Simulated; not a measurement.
Related calculations, starting from SrTiO3 (I4/mcm).

```
Sr Ti O
1.0
    -2.75550    2.75550    3.89800
     2.75550   -2.75550    3.89800
     2.75550    2.75550   -3.89800
Sr Ti O
2 2 6
Direct
  0.75000 0.25000 0.50000
  0.25000 0.75000 0.50000
  0.00000 0.00000 0.00000
  0.50000 0.50000 0.00000
  0.25000 0.25000 0.00000
  0.75000 0.75000 0.00000
  0.74510 0.24510 0.99020
  0.24510 0.25490 0.50000
  0.25490 0.75490 0.00980
  0.75490 0.74510 0.50000
```

The cell and positions come from the Crystallography Open Database and are kept as given unless a step says otherwise.

G0W0 on PBE, 4×4×4 mesh, hard PAW files, bands and screening cutoff raised together. Program: an electronic-structure code.

```csv
run,1000 / bands,G0W0 gap (eV)
"2031 bands, 380 eV",0.4924,3.559
"1232 bands, 270 eV",0.8117,3.529
"350 bands, 110 eV",2.857,3.441
```

**Question.** Fit the values against 1000 / bands by a straight line and predict the withheld run, 744 bands, 190 eV (1000 / bands = 1.344). How good is the prediction?

Least squares: the means are x = 1.387 and y = 3.510 eV; Σ(x − x̄)(y − ȳ) = -0.156 and Σ(x − x̄)² = 3.293, so the slope is -0.04739.

G0W0: 3.576 −0.0474 x eV, with an r.m.s. residual of 0.006 eV. It predicts 3.512 eV; the run gave 3.489 eV, a miss of −0.023 eV, 20 % of the range of the series. The form is too simple for this series.

With all rows in place the slope between neighbours lies between -0.09276 and -0.03151, so the series is no line and its intercept is not to be trusted; the two rows nearest to it give 3.605 eV.

Limits: not at the basis limit; no spin-orbit coupling.

[Paths, hosts, dates, memory and timing lines, banners, echoed tables and standing remarks are left out of the program output.]

Measured cost of this study's runs, whether or not they are used above (G0W0, PBE, SrTiO3, 10 atoms, k-mesh 4×4×4, cutoff 930 eV, contour deformation), all on 1 × NVIDIA H100 80GB HBM3 (shared by up to 3 runs) with 4 threads of AMD EPYC 7R13 (Zen 3), shared host:

| empty bands | screening cutoff | wall time |
| --- | --- | --- |
| 310 | 110 eV | 34 s |
| 704 | 190 eV | 69 s |
| 1192 | 270 eV | 2 min |
| 1991 | 380 eV | 4.5 min |

[Logs are printed without paths, hosts, clocks, repeated set-up lines and the standing remarks that a program may print on its own settings, such as how far it seeks lower states.]

[Runs of the session that timed out or met a known fault of the program may be left out.]

[Cells called generated may have been cut or substituted from an entry of the Crystallography Open Database or the Materials Project.]

[Hosts, paths, dates, database ids (printed as entryN), source tags and the programs' standing remarks are cut or masked in the printed files.]
